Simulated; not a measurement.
# SiO2 (P3_121): Sc_Si, q = −1

Wanted: the geometry of Sc_Si at charge −1 in SiO2 (P3_121), and the states that it brings. We take a cell of 72 host atoms with 1 Si taken out and 1 Sc put in.

Program: an electronic-structure code. Level of theory: plane-wave PAW DFT, r2SCAN; relaxation and single points of a defect supercell at fixed charge in a uniform background. Results are calculated unless marked as measured.

### 1. The starting structure

The cell holds 72 atoms: 23 Si, 48 O and 1 Sc. Its edges and angles: a = 9.842 Å, b = 9.842 Å, c = 10.833 Å, α = 90.0°, β = 90.0°, γ = 120.0°. It derives from SiO2 (space group P3_121). Nearest the centre at fractional (0.266, 0.266, 0.500): Sc10 at 0.00 Å, O9 at 1.61 Å, O14 at 1.61 Å, O16 at 1.62 Å, O4 at 1.62 Å, Si30 at 3.06 Å, Si38 at 3.06 Å, Si12 at 3.06 Å. The cell carries charge −1.

The host's dielectric constants go in as inputs: (2.49, 2.49, 2.52) for the electrons alone, (4.64, 4.64, 4.86) with the ions, computed on the host (DFPT, PBEsol, on the r2SCAN cell), and a cell off the functional's own equilibrium shifts the ionic part.

The cell's shortest repeat is 9.8 Å.

### 2. Geometry, r2SCAN

Random displacements of about 0.05 Å break the site symmetry at the start, so that the relaxation can reach a distorted minimum if there is one. Forces are taken at one point at (¼, ¼, ¼). The cell holds 1 electron more than the neutral one, with a uniform background that keeps it neutral on the whole.

Input file qm1.relax/input.yaml:

```yaml
crystal:
  lattice:
    - [9.84220413, 0.0, 0.0]
    - [-4.92110207, 8.52359881, 0.0]
    - [0.0, 0.0, 10.83306953]
  atoms:
    - { symbol: Si, position: [0.26551436, 0.26551436, 0.0] }
    - { symbol: Si, position: [0.0, 0.23448564, 0.33333333] }
    - { symbol: Si, position: [0.23448564, 0.0, 0.16666667] }
    - { symbol: O, position: [0.13451903, 0.2066065, 0.39229212] }
    - { symbol: O, position: [0.2933935, 0.42791253, 0.05895878] }
    - { symbol: O, position: [0.07208747, 0.36548097, 0.22562545] }
    - { symbol: O, position: [0.2066065, 0.13451903, 0.10770788] }
    - { symbol: O, position: [0.36548097, 0.07208747, 0.27437455] }
    - { symbol: O, position: [0.42791253, 0.2933935, 0.44104122] }
    - { symbol: Sc, position: [0.26551436, 0.26551436, 0.5] }
    - { symbol: Si, position: [0.0, 0.23448564, 0.83333333] }
    - { symbol: Si, position: [0.23448564, 0.0, 0.66666667] }
    - { symbol: O, position: [0.13451903, 0.2066065, 0.89229212] }
    - { symbol: O, position: [0.2933935, 0.42791253, 0.55895878] }
    - { symbol: O, position: [0.07208747, 0.36548097, 0.72562545] }
    - { symbol: O, position: [0.2066065, 0.13451903, 0.60770788] }
    - { symbol: O, position: [0.36548097, 0.07208747, 0.77437455] }
    - { symbol: O, position: [0.42791253, 0.2933935, 0.94104122] }
    - { symbol: Si, position: [0.26551436, 0.76551436, 0.0] }
    - { symbol: Si, position: [0.0, 0.73448564, 0.33333333] }
    - { symbol: Si, position: [0.23448564, 0.5, 0.16666667] }
    - { symbol: O, position: [0.13451903, 0.7066065, 0.39229212] }
    - { symbol: O, position: [0.2933935, 0.92791253, 0.05895878] }
    - { symbol: O, position: [0.07208747, 0.86548097, 0.22562545] }
    - { symbol: O, position: [0.2066065, 0.63451903, 0.10770788] }
    - { symbol: O, position: [0.36548097, 0.57208747, 0.27437455] }
    - { symbol: O, position: [0.42791253, 0.7933935, 0.44104122] }
    - { symbol: Si, position: [0.26551436, 0.76551436, 0.5] }
    - { symbol: Si, position: [0.0, 0.73448564, 0.83333333] }
    - { symbol: Si, position: [0.23448564, 0.5, 0.66666667] }
    - { symbol: O, position: [0.13451903, 0.7066065, 0.89229212] }
    - { symbol: O, position: [0.2933935, 0.92791253, 0.55895878] }
    - { symbol: O, position: [0.07208747, 0.86548097, 0.72562545] }
    - { symbol: O, position: [0.2066065, 0.63451903, 0.60770788] }
    - { symbol: O, position: [0.36548097, 0.57208747, 0.77437455] }
    - { symbol: O, position: [0.42791253, 0.7933935, 0.94104122] }
    - { symbol: Si, position: [0.76551436, 0.26551436, 0.0] }
    - { symbol: Si, position: [0.5, 0.23448564, 0.33333333] }
    - { symbol: Si, position: [0.73448564, 0.0, 0.16666667] }
    - { symbol: O, position: [0.63451903, 0.2066065, 0.39229212] }
    - { symbol: O, position: [0.7933935, 0.42791253, 0.05895878] }
    - { symbol: O, position: [0.57208747, 0.36548097, 0.22562545] }
    - { symbol: O, position: [0.7066065, 0.13451903, 0.10770788] }
    - { symbol: O, position: [0.86548097, 0.07208747, 0.27437455] }
    - { symbol: O, position: [0.92791253, 0.2933935, 0.44104122] }
    - { symbol: Si, position: [0.76551436, 0.26551436, 0.5] }
    - { symbol: Si, position: [0.5, 0.23448564, 0.83333333] }
    - { symbol: Si, position: [0.73448564, 0.0, 0.66666667] }
    - { symbol: O, position: [0.63451903, 0.2066065, 0.89229212] }
    - { symbol: O, position: [0.7933935, 0.42791253, 0.55895878] }
    - { symbol: O, position: [0.57208747, 0.36548097, 0.72562545] }
    - { symbol: O, position: [0.7066065, 0.13451903, 0.60770788] }
    - { symbol: O, position: [0.86548097, 0.07208747, 0.77437455] }
    - { symbol: O, position: [0.92791253, 0.2933935, 0.94104122] }
    - { symbol: Si, position: [0.76551436, 0.76551436, 0.0] }
    - { symbol: Si, position: [0.5, 0.73448564, 0.33333333] }
    - { symbol: Si, position: [0.73448564, 0.5, 0.16666667] }
    - { symbol: O, position: [0.63451903, 0.7066065, 0.39229212] }
    - { symbol: O, position: [0.7933935, 0.92791253, 0.05895878] }
    - { symbol: O, position: [0.57208747, 0.86548097, 0.22562545] }
    - { symbol: O, position: [0.7066065, 0.63451903, 0.10770788] }
    - { symbol: O, position: [0.86548097, 0.57208747, 0.27437455] }
    - { symbol: O, position: [0.92791253, 0.7933935, 0.44104122] }
    - { symbol: Si, position: [0.76551436, 0.76551436, 0.5] }
    - { symbol: Si, position: [0.5, 0.73448564, 0.83333333] }
    - { symbol: Si, position: [0.73448564, 0.5, 0.66666667] }
    - { symbol: O, position: [0.63451903, 0.7066065, 0.89229212] }
    - { symbol: O, position: [0.7933935, 0.92791253, 0.55895878] }
    - { symbol: O, position: [0.57208747, 0.86548097, 0.72562545] }
    - { symbol: O, position: [0.7066065, 0.63451903, 0.60770788] }
    - { symbol: O, position: [0.86548097, 0.57208747, 0.77437455] }
    - { symbol: O, position: [0.92791253, 0.7933935, 0.94104122] }
  host:
    repeats: [2, 2, 2]
    atoms:
      - { symbol: Si, position: [0.53102872, 0.53102872, 0.0] }
      - { symbol: Si, position: [0.0, 0.46897128, 0.66666667] }
      # ... 7 more atoms of the perfect host
total_charge: -1
basis:
  ecutwfc: 500
  xc_grid: 2
hamiltonian:
  xc: r2scan
  pseudopotentials: { kind: paw, paw: { folder: soft_1 } }
kpoints:
  mp_grid: { grid: [1, 1, 1], shift: [0.25, 0.25, 0.25] }
scf:
  occupations: { method: fixed }
  max_iter: 80
output:
  forces: true
  charged_corrections:
    epsilon: [2.49, 2.49, 2.52]
    static_epsilon: [4.64, 4.64, 4.86]
    defect_position: [0.265514, 0.265514, 0.5]
relax:
  f_tol: 0.02
  max_steps: 80
  random_displacement: { amplitude: 0.05, seed: 9164 }
checkpoint:
  write: "../qm1.relax.run"
  compress: false
  write_wavefunctions: true
  write_every: 100000
```

Run with:

```console
$ dft run input.yaml --threads 4 --pin off --max-ram 7536MiB --backend cpu --events-out ev --progress --plain --runs-dir out
```

Numbers of over 12 decimals in the logs are rounded to 6 here.

The program printed:

```text
[... repeated set-up lines and file paths are left out, and long positions are rounded to six places ...]
Engine: dft, aarch64-unknown-linux-gnu
Pseudopotentials: kind: paw
Pseudopotential: Si, paw, valence charge 4, recommended cutoff 500 eV (meta_gga), soft_1/Si.paw
Pseudopotential: O, paw, valence charge 6, recommended cutoff 500 eV (meta_gga), soft_1/O.paw
Pseudopotential: Sc, paw, valence charge 11, recommended cutoff 500 eV (meta_gga), soft_1/Sc.paw
Functional definition: r2SCAN
  parameter k0 = 0.174
  parameter k1 = 0.065
  parameter a1 = 4.9479
  exchange = r2scan_x(k0 = k0, k1 = k1, a1 = a1)
  correlation = r2scan_c
Crystal: 72 atoms, lattice volume = 908.797 Å³
Basis set: ecut = 500 eV, 23025 PW (Γ), exchange–correlation on 144×144×160 points (8 copies of the dense FFT grid, shifted against one another)
Bands: 268, of which v1, the nominal top of the filled ones, is band 196 counted from 1 (195 counted from 0)
Symmetry: 1 space group operations
k-points: 1
Non-local potential: Si, projectors of the file, l = 0: 2, l = 1: 2, l = 2: 1
Non-local potential: O, projectors of the file, l = 0: 2, l = 1: 2, l = 2: 1
Non-local potential: Sc, projectors of the file, l = 0: 3, l = 1: 2, l = 2: 3, l = 3: 1
PAW form: soft (Blöchl's): semilocal exchange-correlation on the pseudo side does not see the compensation charge
PAW frozen core: Si, regenerated for the run's functional (the file was generated under x = pbe(κ = 0.804, μ = 0.219515), c = pbe(β = 0.066725))
PAW frozen core: O, regenerated for the run's functional (the file was generated under x = pbe(κ = 0.804, μ = 0.219515), c = pbe(β = 0.066725))
PAW frozen core: Sc, regenerated for the run's functional (the file was generated under x = pbe(κ = 0.804, μ = 0.219515), c = pbe(β = 0.066725))
PAW one-centre angular grid: Si, 302 points (default); XC on 160 Gauss nodes
PAW one-centre angular grid: O, 302 points (default); XC on 160 Gauss nodes
PAW one-centre angular grid: Sc, 590 points (default); XC on 224 Gauss nodes
Initial density: superposition of atomic densities (chi_scale 0.1, normalization cell, long waves kept (reshape's long-wave potential 0.33 eV rms))
Initial wavefunctions: pseudopotential atomic-orbital guess
Functional: x = r2scan, c = r2scan; τ floored in thin density (d = 2e-4 eV/Å³)
SCF iter   1: F=—  HF=-44245.370572 eV  |F-HF|=—  |Δ(HF+E_count)|=         —  Δρ=1.29e-1  dr2=1.63e2  dr2_τ=1.70e1  ethr=3.10e-3  ⟨swp⟩=6.0  Hψ=869  notcnv=0  defer=70
preconditioner: auto → Resta (q_TF=auto, 2.372 Å⁻¹)  ε∞=2.7  [insulator: Δε(μ)=4.353 eV  Ē_g=18.788 eV  n_scr=212 (ndim 8)  ℏωp=24.1 eV  f_vac=0.004  ε∞_Penn≈2.7]
SCF iter   2: F=—  HF=-44204.865095 eV  |F-HF|=—  |Δ(HF+E_count)|=    4.05e1  Δρ=4.42e-2  dr2=1.32e1  dr2_τ=2.66e0  ethr=3.10e-3  ⟨swp⟩=4.0  Hψ=627  notcnv=0  defer=69
SCF iter   3: F=—  HF=-44206.722282 eV  |F-HF|=—  |Δ(HF+E_count)|=    1.86e0  Δρ=2.13e-2  dr2=2.71e0  dr2_τ=1.88e-1  ethr=3.10e-3  ⟨swp⟩=3.0  Hψ=289  notcnv=0  defer=69
SCF iter   4: F=—  HF=-44206.974109 eV  |F-HF|=—  |Δ(HF+E_count)|=   2.52e-1  Δρ=6.24e-3  dr2=2.53e-1  dr2_τ=4.63e-2  ethr=6.91e-4  ⟨swp⟩=3.0  Hψ=430  notcnv=0  defer=70
SCF iter   5: F=—  HF=-44206.949793 eV  |F-HF|=—  |Δ(HF+E_count)|=   2.43e-2  Δρ=1.74e-3  dr2=2.08e-2  dr2_τ=2.86e-3  ethr=6.45e-5  ⟨swp⟩=3.0  Hψ=398  notcnv=0  defer=70
SCF iter   6: F=—  HF=-44206.955691 eV  |F-HF|=—  |Δ(HF+E_count)|=   5.90e-3  Δρ=5.06e-4  dr2=2.07e-3  dr2_τ=2.62e-4  ethr=5.30e-6  ⟨swp⟩=2.0  Hψ=473  notcnv=0  defer=70
SCF iter   7: F=—  HF=-44206.957641 eV  |F-HF|=—  |Δ(HF+E_count)|=   1.95e-3  Δρ=1.22e-4  dr2=1.11e-4  dr2_τ=1.36e-5  ethr=5.28e-7  ⟨swp⟩=2.0  Hψ=398  notcnv=0  defer=70
SCF iter   8: F=—  HF=-44206.957722 eV  |F-HF|=—  |Δ(HF+E_count)|=   8.07e-5  Δρ=6.26e-5  dr2=2.62e-5  dr2_τ=3.25e-6  ethr=2.84e-8  ⟨swp⟩=2.0  Hψ=395  notcnv=0  defer=70
SCF iter   9: F=-44206.957723 eV  HF=-44206.957722 eV  |F-HF|=5.20e-7  |Δ(HF+E_count)|=   2.80e-7  Δρ=1.41e-5  dr2=1.47e-6  dr2_τ=1.69e-7  ethr=2.55e-9  ⟨swp⟩=5.0  Hψ=840  notcnv=0
SCF 1 converged in 9 iterations: F = -44206.957723 eV  dr2 = 1.47e-6
  greatest PAW one-centre occupation: 1.000 electrons in one spin orbital (limit 2), on the Sc atom at site 9 (counted from 0), in its partial waves of l = 1
relax step   1: F+E_penalty+E_count = -44206.95772284 eV  Δ(F+E_penalty+E_count) = +0.000e0 eV  max|allowed force component| = 1.612e1 eV/Å  Δτ_max = 0.0000 Å  (9 SCF iters, dr2 threshold 1.00e-5 eV, accepted)
[... the SCF cycles and remarks between the steps are left out from here to the last step ...]
relax step   2: F+E_penalty+E_count = -44215.30263428 eV  Δ(F+E_penalty+E_count) = -8.345e0 eV  max|allowed force component| = 5.917e0 eV/Å  Δτ_max = 0.1925 Å  (6 SCF iters, dr2 threshold 1.00e-4 eV, accepted)
relax step   3: F+E_penalty+E_count = -44218.05200589 eV  Δ(F+E_penalty+E_count) = -2.749e0 eV  max|allowed force component| = 1.001e0 eV/Å  Δτ_max = 0.1703 Å  (6 SCF iters, dr2 threshold 1.00e-4 eV, accepted)
relax step   4: F+E_penalty+E_count = -44218.64512400 eV  Δ(F+E_penalty+E_count) = -5.931e-1 eV  max|allowed force component| = 3.578e-1 eV/Å  Δτ_max = 0.2000 Å  (7 SCF iters, dr2 threshold 6.27e-5 eV, accepted)
relax step   5: F+E_penalty+E_count = -44218.71362508 eV  Δ(F+E_penalty+E_count) = -6.850e-2 eV  max|allowed force component| = 1.119e-1 eV/Å  Δτ_max = 0.1133 Å  (7 SCF iters, dr2 threshold 8.00e-6 eV, accepted)
relax step   6: F+E_penalty+E_count = -44218.72371241 eV  Δ(F+E_penalty+E_count) = -1.009e-2 eV  max|allowed force component| = 2.240e-2 eV/Å  Δτ_max = 0.0332 Å  (7 SCF iters, dr2 threshold 1.22e-6 eV, accepted)
SCF iter   1: F=—  HF=-44218.721847 eV  |F-HF|=—  |Δ(HF+E_count)|=         —  Δρ=6.45e-4  dr2=2.67e-3  dr2_τ=4.00e-2  ethr=7.07e-6  ⟨swp⟩=5.0  Hψ=530  notcnv=0  defer=70
SCF iter   2: F=—  HF=-44218.723849 eV  |F-HF|=—  |Δ(HF+E_count)|=   2.00e-3  Δρ=3.93e-4  dr2=1.07e-3  dr2_τ=4.36e-5  ethr=6.81e-7  ⟨swp⟩=2.0  Hψ=471  notcnv=0  defer=70
SCF iter   3: F=—  HF=-44218.723652 eV  |F-HF|=—  |Δ(HF+E_count)|=   1.97e-4  Δρ=1.72e-4  dr2=1.72e-4  dr2_τ=3.01e-5  ethr=2.72e-7  ⟨swp⟩=2.0  Hψ=384  notcnv=0  defer=70
SCF iter   4: F=—  HF=-44218.723632 eV  |F-HF|=—  |Δ(HF+E_count)|=   1.99e-5  Δρ=6.93e-5  dr2=2.21e-5  dr2_τ=2.52e-6  ethr=4.39e-8  ⟨swp⟩=2.0  Hψ=353  notcnv=0  defer=65
SCF iter   5: F=—  HF=-44218.724397 eV  |F-HF|=—  |Δ(HF+E_count)|=   7.65e-4  Δρ=2.12e-5  dr2=3.89e-6  dr2_τ=4.55e-7  ethr=5.63e-9  ⟨swp⟩=2.0  Hψ=367  notcnv=0  defer=63
SCF iter   6: F=—  HF=-44218.724397 eV  |F-HF|=—  |Δ(HF+E_count)|=   5.02e-7  Δρ=8.24e-6  dr2=4.81e-7  dr2_τ=4.93e-8  ethr=9.92e-10  ⟨swp⟩=2.0  Hψ=353  notcnv=0  defer=63
SCF iter   7: F=-44218.724396 eV  HF=-44218.724397 eV  |F-HF|=2.82e-8  |Δ(HF+E_count)|=   1.15e-7  Δρ=3.38e-6  dr2=7.64e-8  dr2_τ=6.06e-9  ethr=2.55e-11  ⟨swp⟩=5.0  Hψ=843  notcnv=0
SCF 7 converged in 7 iterations: F = -44218.724396 eV  dr2 = 7.64e-8
relax step   7: F+E_penalty+E_count = -44218.72439650 eV  Δ(F+E_penalty+E_count) = -6.841e-4 eV  max|allowed force component| = 1.766e-2 eV/Å  Δτ_max = 0.0111 Å  (7 SCF iters, accepted)
NSCF: frozen V_eff on 1 k-points
the band table was solved once a step of the walk had ended and its energy, with any forces and stress, was formed, with the checks that follow a solve (1423 applications of the Hamiltonian). They found nothing against the state; [...]
iter 1 solved again at ethr=1.95e-11 eV; its pass at ethr=3.10e-3 eV (dr2=7.63e-8 eV) is discarded
SCF iter   1: F=—  HF=-44218.724397 eV  |F-HF|=—  |Δ(HF+E_count)|=         —  Δρ=3.38e-6  dr2=7.64e-8  dr2_τ=6.06e-9  ethr=1.95e-11  ⟨swp⟩=1.0  Hψ=747  notcnv=0
SCF iter   2: F=-44218.724397 eV  HF=-44218.724397 eV  |F-HF|=2.72e-9  |Δ(HF+E_count)|=   8.75e-9  Δρ=1.54e-6  dr2=1.77e-8  dr2_τ=6.85e-10  ethr=1.95e-11  ⟨swp⟩=4.0  Hψ=752  notcnv=0
SCF 8 converged in 2 iterations: F = -44218.724397 eV  dr2 = 1.77e-8
NSCF: frozen V_eff on 1 k-points
the band table was solved once a step of the walk had ended and its energy, with any forces and stress, was formed, with the checks that follow a solve (941 applications of the Hamiltonian). They found nothing against the state; [...]
SCF converged after 2 iterations
Free energy (F): -44218.724397 eV
Harris-Foulkes:  -44218.724397 eV  (|F-HF|=2.72e-9)
Internal energy: -44218.724397 eV  (E = F + TS)
E sigma→0 (E₀):  -44218.724397 eV
Fermi energy:    2.690340 eV
--- Per-component energies (eV) ---
  E_band       = -2077.684025
  E_kinetic    = 9577.856940
  E_local      = -24299.932417  (includes V_loc(G=0)·N_el)
  E_nonlocal   = 3112.325014
  E_hartree    = 8942.349729
  E_xc         = -4762.366948
  E_vxc        = -6303.048786  (∫ρ·V_xc dr)
  E_paw        = -20883.289681  (= ΣΔE_a)
  E_vpaw       = -2444.771423  (= ΣTr[D̂ρ^β])
  E_aug_tail   = 0.013563  (compensation charges beyond the density's cutoff)
  E_vtau       = 395.173511  (kinetic-family band-sum trace: ∫τ·v_τ [+ j·A + Jᵃ·Aᵃ] dr)
  E_ewald      = -15902.150971
  E_core_change = -3.529627  (= ΣΔE_core)
  E_smearing   = -0.000000  (= −TS)
  E_closure    = -0.000000  (closes the sum)
  E_deformation_potential = -12.026370  (in the stress; not in F)
  Σ components = -44218.724397   (vs F -44218.724397, Δ=0.00e0)
--- Forces (eV/Å), atoms counted from 1 ---
  atom   1  Si     0.00178760     0.00304800     0.00002599
  atom   2  Si     0.00164275    -0.00497790     0.00033639
  [... 1 atom left out ...]
  atom   4  O      0.00250208     0.00452918     0.00232955
  [... 4 atoms left out ...]
  atom   9  O      0.00801883    -0.00327601    -0.00466828
  atom  10  Sc    -0.00899308    -0.01759066     0.00106107
  [... 1 atom left out ...]
  atom  12  Si    -0.00525438    -0.00043824    -0.00010259
  [... 1 atom left out ...]
  atom  14  O     -0.00610332     0.00532771     0.00236753
  [... 1 atom left out ...]
  atom  16  O      0.00294736     0.00462531    -0.00566371
  [... 13 atoms left out ...]
  atom  30  Si     0.00037973    -0.00165316    -0.00129224
  [... 1 atom left out ...]
  atom  32  O      0.00056678     0.00158641    -0.00189705
  [... 5 atoms left out ...]
  atom  38  Si    -0.00130145     0.00220964     0.00397911
  [... 34 atoms left out ...]
  max |Σ_I F_I| component: 1.59e-3 eV/Å
--- Charged-cell corrections in eV (Makov–Payne, q = -1.000 e, ε = [4.640, 4.640, 4.860]) ---
  F (periodic)     = -44218.724397  (uncorrected; the corrections below are reported, never added to it)
  E_corr1          = +0.447975  (monopole, q²α_M/2ε̄L, of the cell on which ε is isotropic)
  F Makov-Payne    = -44218.276422  (F + E_corr1; no measured alignment; for a localised charge, not one spread in a band: unchecked)
  no potential alignment in this run, which stands beside a crystal: run the host's input off dft write-host-input, and read the two finished runs by dft place-levels (neither reads a slab, a wire or a sheet, whose cell leaves a vacuum)
--- Band table (eV) ---
  k-point 0: bands = ["-45.0020", "-22.9385", "-22.8864", "-22.8829", [... 260 left out ...] "14.8123", "14.8770", "14.9108", "14.9718"]
--- Relaxed structure (7 steps of the walk, 7 accepted, 0 SCFs on fresh bases) ---
  F+E_penalty+E_count = -44218.72439650 eV   max|allowed force component| = 1.766e-2 eV/Å
  atoms:
    - { symbol: Si, position: [0.271742, 0.271714, -0.000507] }
    - { symbol: Si, position: [0.001979, 0.226619, 0.323486] }
    [... 1 atom left out ...]
    - { symbol: O, position: [0.139753, 0.197271, 0.361381] }
    [... 4 atoms left out ...]
    - { symbol: O, position: [0.481675, 0.309593, 0.442219] }
    - { symbol: Sc, position: [0.284626, 0.284458, 0.499596] }
    [... 1 atom left out ...]
    - { symbol: Si, position: [0.226748, 0.001793, 0.675607] }
    [... 1 atom left out ...]
    - { symbol: O, position: [0.309844, 0.481582, 0.556868] }
    [... 1 atom left out ...]
    - { symbol: O, position: [0.197439, 0.139636, 0.637856] }
    [... 13 atoms left out ...]
    - { symbol: Si, position: [0.232688, 0.520456, 0.668906] }
    [... 1 atom left out ...]
    - { symbol: O, position: [0.287352, 0.942609, 0.557429] }
    [... 5 atoms left out ...]
    - { symbol: Si, position: [0.520570, 0.232614, 0.330062] }
    [... 34 atoms left out ...]
```

Elapsed: 3.4 min, on 4 threads of Arm Neoverse V1, shared host; peak memory 2.1 GiB; 13 min of CPU time.

The steps of the relaxation:

| step | energy less that of the first step (eV) | largest force component (eV/Å) |
| --- | --- | --- |
| 1 | 0.0000 | 16.1216 |
| 2 | -8.3449 | 5.9175 |
| 3 | -11.0943 | 1.0013 |
| 4 | -11.6874 | 0.3578 |
| 5 | -11.7559 | 0.1119 |
| 6 | -11.7660 | 0.0224 |
| 7 | -11.7667 | 0.0177 |

The atoms that moved most (Å, from the sites as typed, ahead of the random displacement, the mean shift of all atoms taken out):

| atom | dx | dy | dz | length |
| --- | --- | --- | --- | --- |
| O9 | 0.450 | 0.139 | 0.018 | 0.471 |
| O14 | -0.102 | 0.459 | -0.017 | 0.470 |
| O16 | -0.115 | 0.045 | 0.332 | 0.354 |
| O4 | 0.098 | -0.078 | -0.330 | 0.353 |
| O40 | 0.272 | -0.074 | -0.167 | 0.327 |
| O34 | -0.200 | 0.197 | 0.165 | 0.325 |
| O35 | -0.187 | 0.086 | 0.136 | 0.247 |
| O42 | 0.167 | -0.118 | -0.136 | 0.246 |

The largest force component ends at 0.0177 eV/Å, within the tolerance of 0.02 eV/Å. The energy fell by 11.77 eV, counted from the randomly displaced start.

Neighbours of Sc10 at the end:

| atom | distance (Å) |
| --- | --- |
| O9 | 1.931 |
| O14 | 1.931 |
| O4 | 1.946 |
| O16 | 1.946 |
| Si12 | 3.180 |
| Si2 | 3.181 |
| Si30 | 3.195 |
| Si38 | 3.195 |

(Part 1 of 2 ends here.)

[Logs are printed without paths, hosts, clocks, repeated set-up lines and the standing remarks that a program may print on its own settings, such as how far it seeks lower states.]

[Hosts, paths, dates, database ids (printed as entryN), source tags and the programs' standing remarks are cut or masked in the printed files.]

[A defect's name tells the site on which it was built; relaxed atoms can leave that site.]

[For some hosts the program warned that the k-mesh of the response run may be too coarse for force constants and the static dielectric constant; such warnings are not shown here.]
